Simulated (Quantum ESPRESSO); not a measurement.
# Calculated records

**Na2S: valence-band photoemission**

The structure is cubic, space group Fm-3m (No. 225). Conventional cell: a = 6.547 Å, b = 6.547 Å, c = 6.547 Å, α = 90.00°, β = 90.00°, γ = 90.00°. Nearest to S lie 8 Na at 2.83 Å. Nearest to Na lie 4 S at 2.83 Å. Farther neighbours and most contacts between anions are not listed.

```
S Na
1.0
     0.00000    3.27350    3.27350
     3.27350    0.00000    3.27350
     3.27350    3.27350    0.00000
S Na
1 2
Direct
  0.00000 0.00000 0.00000
  0.75000 0.75000 0.75000
  0.25000 0.25000 0.25000
```

```yaml
method: DFT, PBE, plane waves, ultrasoft GBRV pseudopotentials, scalar-relativistic (and 1 further level or step)
program: Quantum ESPRESSO 7.5
settings_of_one_run: cutoff 544.2 eV, 8×8×8 k-mesh, fd occupations, smearing width 0.02 eV, gbrv-pbe-1.5, 22 bands, photon energies (21.2, 40.8, 400, 1486.7, 5414.7) eV, gaussian fwhm 0.45 eV, lorentzian fwhm at zero 0.05 eV, sample temperature 300 K, light unpolarised, analyser angle 54.7 deg from the beam (unpolarised) or the polarisation (linear), emission gaussian fwhm 0.3 eV, DOS method Gaussian
cost: 10 runs, 51 s in all on 4 MPI ranks of Arm Neoverse V2, shared host (the runs of this entry)
notes: The database entry behind the starting cell differs from later determinations by our own check (about 0.15 % long). These are Kohn–Sham levels; self-energy shifts and satellites are missing. Semilocal Kohn–Sham gaps are too small as a rule.
least_gap_on_the_mesh_and_the_path: 2.48 eV
strongest_listed_peak_within_13_ev_of_the_zero_at_1486p7_ev: 9.9 eV binding, mostly S 3s
strongest_listed_peak_within_13_ev_of_the_zero_at_21p2_ev: 0.3 eV binding, mostly S 3p
pbe: gap 2.48 eV, highest Al Kα peak within 13 eV at 9.9 eV (S 3s)
other_settings: gap 2.48 eV, highest Al Kα peak within 13 eV at 9.9 eV (S 3s)
```

Na2S is an insulator or semiconductor at the base level (gap 2.48 eV), and its valence spectrum changes with photon energy as the shells' cross sections do. At 1486.7 eV the valence spectrum has its highest listed peaks within 13 eV at 0.3 eV (S 3p) and 9.9 eV (S 3s), and the deeper Na 2p line at 22.2 eV is higher still (without the spin–orbit splitting that a measurement shows).

[Logs are printed without paths, hosts, clocks, repeated set-up lines and the standing remarks that a program may print on its own settings, such as how far it seeks lower states.]

[Hosts, paths, dates, database ids (printed as entryN), source tags and the programs' standing remarks are cut or masked in the printed files.]

[Maps of the electrostatic potential energy from the unnamed code leave out the sawtooth potential of an applied field or a dipole correction, so their vacuum need not be flat; work functions include it.]

[Peak lists hold at most the 14 tallest peaks of each spectrum; further lines can be left out.]
